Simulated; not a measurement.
# G0W0 on several functionals: Bi2Te3 (Tellurobismuthite), part 2 of 2

Aim: G0W0 for Bi2Te3 (Tellurobismuthite) on several starting functionals, at one mesh, band count and screening cutoff.

G0W0 on several functionals, plane waves, PAW. Known limits of the many-body steps: not at the basis limit; model gap, bands may invert with spin-orbit coupling; mesh may overstate the screening; no spin-orbit coupling.

So far. Step 2 (G0W0 on PBE): The gap on the mesh goes from 0.30 eV to 0.51 eV, a correction of +0.22 eV. Between the two edge states, bare exchange in place of the xc potential would open the gap by 3.07 eV, and correlation takes back 2.85 eV.

In doubt: masses and optical values from hybrid runs of this build are listed as unsure (step 4), which bears on the screening that GW takes from such a start.

## 3. G0W0 on r2SCAN

The same correction from a different start measures what one shot leaves open.

This step: G0W0 on r2SCAN, plane waves, PAW.

Input file input.yaml:

```yaml
crystal:
  lattice:
    - [2.193, 1.2661291403, 10.1656666667]
    - [-2.193, 1.2661291403, 10.1656666667]
    - [0.0, -2.5322582807, 10.1656666667]
  atoms:
    - { symbol: Bi, position: [0.4, 0.4, 0.4] }
    - { symbol: Bi, position: [0.6, 0.6, 0.6] }
    - { symbol: Te, position: [0.0, 0.0, 0.0] }
    - { symbol: Te, position: [0.2095, 0.2095, 0.2095] }
    - { symbol: Te, position: [0.7905, 0.7905, 0.7905] }
kpoints:
  mp_grid: { grid: [4, 4, 4] }
hamiltonian:
  xc: r2scan
scf:
  occupations: { method: fixed }
gw:
  n_empty_bands: 928
  ecut_chi: 180.0
  qp_bands: [v2, c2]
  qp_kpoints: band_edges
  screening: { model: contour_deformation }
```

Run with:

```bash
dft run input.yaml --threads 3 --pin off --max-ram 64512MiB --backend cuda --events-out ev --progress --plain --runs-dir out --devices 1 --max-vram 24GiB  # rebuilt from the run's record
```

Numbers of over 12 decimals in the logs are rounded to 6 here.

The log of the run:

```text
GPUs: using 1 of 1 available (devices: 1).
[...]
GPU FFT provider: cuFFT
GPU libraries: cuBLAS 13.8.2, cuFFT 12.4.0, cuSOLVER 12.3.4
Crystal: 5 atoms, lattice volume = 169.357 Å³
Basis set: ecut = 500 eV, 4261 PW (Γ), exchange–correlation on 320×320×320 points (64 copies of the dense FFT grid, shifted against one another)
Bands: 47, of which v1, the nominal top of the filled ones, is band 39 counted from 1 (38 counted from 0)
Symmetry: 12 space group operations
[...]
k-points: 13 of 64
[...]
GPU buffer pool allocated for 512000 grid points (all kernels)
[...]
SCF iter   1: F=—  HF=-45807.835129 eV  |F-HF|=—  |Δ(HF+E_count)|=         —  Δρ=3.22e-3  dr2=2.16e-2  dr2_τ=4.98e-3  ethr=1.77e-3  ⟨swp⟩=5.0  Hψ=2142  notcnv=0  defer=72
[...]
SCF iter   7: F=-45807.852823 eV  HF=-45807.852823 eV  |F-HF|=4.17e-9  |Δ(HF+E_count)|=   2.97e-7  Δρ=5.25e-6  dr2=4.02e-8  dr2_τ=8.35e-10  ethr=1.28e-10  ⟨swp⟩=10.4  Hψ=2911  notcnv=0
SCF 1 converged in 7 iterations: F = -45807.852823 eV  dr2 = 4.02e-8
[...]
NSCF: frozen V_eff on 13 k-points
[...]
G₀W₀ screening: q 1/13
[... further progress lines ...]
[...]
SCF converged after 7 iterations
Free energy (F): -45807.852823 eV
[...]
Internal energy: -45807.852823 eV  (E = F + TS)
E sigma→0 (E₀):  -45807.852823 eV
Fermi energy:    9.224438 eV
[...]
--- Band table (eV; the first three rows and the last of 13) ---
  k-point 0: bands = [... 35 lower, 7.3444, 8.2175, 8.2175, 9.2244, 9.7473, 9.9144, 9.9144, 11.3625, ... 4 higher]
  k-point 1: bands = [... 35 lower, 7.1370, 8.0925, 8.2605, 8.5563, 10.4001, 10.7599, 10.7865, 11.8703, ... 4 higher]
  k-point 2: bands = [... 35 lower, 6.1104, 6.6876, 8.1640, 8.6636, 9.9819, 10.3511, 12.1486, 12.2245, ... 4 higher]
  k-point 12: bands = [... 35 lower, 7.6763, 7.9186, 7.9186, 8.8268, 10.2149, 10.4035, 10.4035, 10.9517, ... 4 higher]
[...]
0    38      8.2175   -15.3899     0.9868   -14.0995  0.7452     7.9113     7.9139  root
     0    39      9.2244   -14.8237     0.0100   -14.4711  0.7583     8.8796     8.8818  root
     0    40      9.7473    -9.8455    -3.1739   -12.7586  0.7745     9.4875     9.4866  root
     0    41      9.9144   -10.0064    -3.0691   -12.9421  0.7649     9.7813     9.7810  root
     2    38      8.1640   -15.3579     0.9841   -14.0693  0.7455     7.8571     7.8596  root
     2    39      8.6636   -14.8751     0.3326   -14.2046  0.7559     8.3231     8.3258  root
     2    40      9.9819    -9.7425    -3.1722   -12.6942  0.7733     9.7621     9.7614  root
     2    41     10.3511    -9.9632    -3.1413   -12.9658  0.7637    10.2128    10.2124  root
[...]
12    38      7.9186   -15.3529     1.1970   -13.8689  0.7376     7.6282     7.6316  root
    12    39      8.8268   -14.8650     0.2502   -14.2763  0.7553     8.4835     8.4883  root
    12    40     10.2149    -9.9540    -3.3296   -13.0650  0.7595     9.9974     9.9963  root
    12    41     10.4035   -10.1964    -3.2886   -13.3539  0.7535    10.2728    10.2724  root
```

Wall time 1.7 min (1 × NVIDIA H100 80GB HBM3 (shared by 3 runs) with 3 threads of AMD EPYC 7R13 (Zen 3), shared host); peak memory 5.3 GiB.

Numbers from this step:

```yaml
bands_summed: 967
rpa_eps_infinity_on_this_mesh_eigenvalues: 30.38, 39.38, 39.38
plane_waves_in_the_screening_matrix: 941
q_points_in_the_mesh: 64
g0w0_gap_on_the_mesh: 0.6047 eV
k_of_the_valence_top: 0, 0, 0
k_of_the_conduction_bottom: 0, 0, 0
starting_gap_on_the_mesh: 0.5229 eV
z_at_the_valence_top: 0.7583
z_at_the_conduction_bottom: 0.7745
least_direct_g0w0_gap_on_the_computed_points: 0.6047 eV
```

Against the run with 4×4×4 mesh, 928 empty bands, screening to 180 eV on PBE, the gap moves by +0.09 eV, while the start moved by +0.23 eV.

## 4. G0W0 on HSE06

This step: G0W0 on HSE06, plane waves, PAW.

Edit input.yaml of step 3 so:

```diff
@@ -14,3 +14,3 @@
 hamiltonian:
-  xc: r2scan
+  xc: hse06
 scf:
```

The log of the run:

```text
GPUs: using 1 of 1 available (devices: 1).
[...]
davidson cushion auto → on  (no smearing: the cushion is to keep the highest requested band from converging to the state above it; pin scf.eigensolver.cushion to override)
[...]
GPU FFT provider: cuFFT
GPU libraries: cuBLAS 13.8.2, cuFFT 12.4.0, cuSOLVER 12.3.4
Crystal: 5 atoms, lattice volume = 169.357 Å³
Basis set: ecut = 420 eV, 3345 PW (Γ)
[...]
2    40      9.9884    -9.5735    -3.1866   -12.5159  0.7859     9.7449     9.7442  root
     2    41     10.4451    -9.7665    -3.1599   -12.6979  0.7769    10.2173    10.2166  root
[...]
12    38      7.7182   -15.3130     1.1240   -14.0231  0.7527     7.5517     7.5523  root
    12    39      8.6462   -14.8217     0.2141   -14.3728  0.7690     8.4103     8.4114  root
    12    40     10.2365    -9.7995    -3.3463   -12.8960  0.7732     9.9879     9.9868  root
    12    41     10.5176   -10.0140    -3.3051   -13.0858  0.7677    10.2855    10.2843  root
[key lines of the parts left out:]
Free energy (F): -45754.817588 eV
Fermi energy:    9.072584 eV
```

Run time: 3.7 min. Hardware: 1 × NVIDIA H100 80GB HBM3 (shared by 3 runs) with 3 threads; peak memory 4.5 GiB; 5.6 min of CPU time.

Numbers from this step:

| Property | Result |
| --- | --- |
| bands summed | 967 |
| RPA ε∞ on this mesh (eigenvalues) | 25.74, 29.82, 29.82 |
| plane waves in the screening matrix | 941 |
| G0W0 gap on the mesh | 0.6491 eV |
| k of the valence top | 0, 0, 0 |
| k of the conduction bottom | 0, 0, 0 |
| starting gap on the mesh | 0.6414 eV |
| least direct G0W0 gap on the computed points | 0.6491 eV |

Against the run with 4×4×4 mesh, 928 empty bands, screening to 180 eV on r2SCAN, the gap moves by +0.04 eV, while the start moved by +0.12 eV.

## 5. The starts together

All on the 4×4×4 mesh with 928 empty bands and screening to 180 eV. Times are wall times on 1 × NVIDIA H100 80GB HBM3 (shared by 3 runs) with 3 threads of AMD EPYC 7R13 (Zen 3), shared host, good to a factor of about two.

```
 start  starting gap (eV)  shift (eV)  G0W0 gap (eV)  RPA ε∞ (harmonic mean)  Z (valence, conduction)     time
   PBE               0.30       +0.22           0.51                   49.52               0.75, 0.77     88 s
r2SCAN               0.52       +0.08           0.60                   35.84               0.76, 0.77  1.7 min
 HSE06               0.64       +0.01           0.65                   28.32               0.77, 0.79  3.7 min
```

The parts of the quasiparticle energy at the two band edges (eV; QP = start + Σx + Σc − Vxc):

```
   run               edge  start      Σx     Σc     Vxc     Z    QP
   PBE        valence top   9.31  -14.61  -0.16  -14.34  0.75  8.88
   PBE  conduction bottom   9.61  -10.04  -3.01  -12.84  0.77  9.40
r2SCAN        valence top   9.22  -14.82   0.01  -14.47  0.76  8.88
r2SCAN  conduction bottom   9.75   -9.85  -3.17  -12.76  0.77  9.49
 HSE06        valence top   9.07  -14.79  -0.01  -14.54  0.77  8.81
 HSE06  conduction bottom   9.71   -9.69  -3.20  -12.64  0.79  9.46
```

For a hybrid start, Vxc holds its share of exact exchange.

## 6. What came out

- G0W0@PBE: 0.51 eV (start 0.30 eV)
- G0W0@r2SCAN: 0.60 eV (start 0.52 eV)
- G0W0@HSE06: 0.65 eV (start 0.64 eV)
- known limits: not at the basis limit; model gap, bands may invert with spin-orbit coupling; mesh may overstate the screening; no spin-orbit coupling

The starting gaps span 0.34 eV and the G0W0 gaps 0.14 eV. Between PBE and HSE06, 0.14 eV of the 0.34 eV survives, 39 %. The smallest correction, +0.01 eV, is on HSE06, the start nearest to reproducing itself, though another is as near within the errors. Bands and cutoff are finite, so the gap is not at the basis limit. The miss can reach some tenths of an eV and take either sign; the mesh is an error of its own. Where an edge is built on 6p states of lead, bismuth or thallium, scalar-relativistic gaps usually stand too wide, by a few tenths to over one eV. With atoms this heavy and so narrow a gap, spin-orbit coupling can invert the bands. These scalar-relativistic gaps are then model values, not to be set against experiment, and a spin-orbit change taken from DFT can't simply be added. The RPA ε∞ on this mesh reaches over 25; with a narrow direct gap a coarse mesh can overstate it, and the correction is then too small.

[Paths, hosts, dates, memory and timing lines, banners, echoed tables and standing remarks are left out of the program output.]

[Logs are printed without paths, hosts, clocks, repeated set-up lines and the standing remarks that a program may print on its own settings, such as how far it seeks lower states.]

[Runs of the session that timed out or met a known fault of the program may be left out.]

[Cells called generated may have been cut or substituted from an entry of the Crystallography Open Database or the Materials Project.]

[Hosts, paths, dates, database ids (printed as entryN), source tags and the programs' standing remarks are cut or masked in the printed files.]
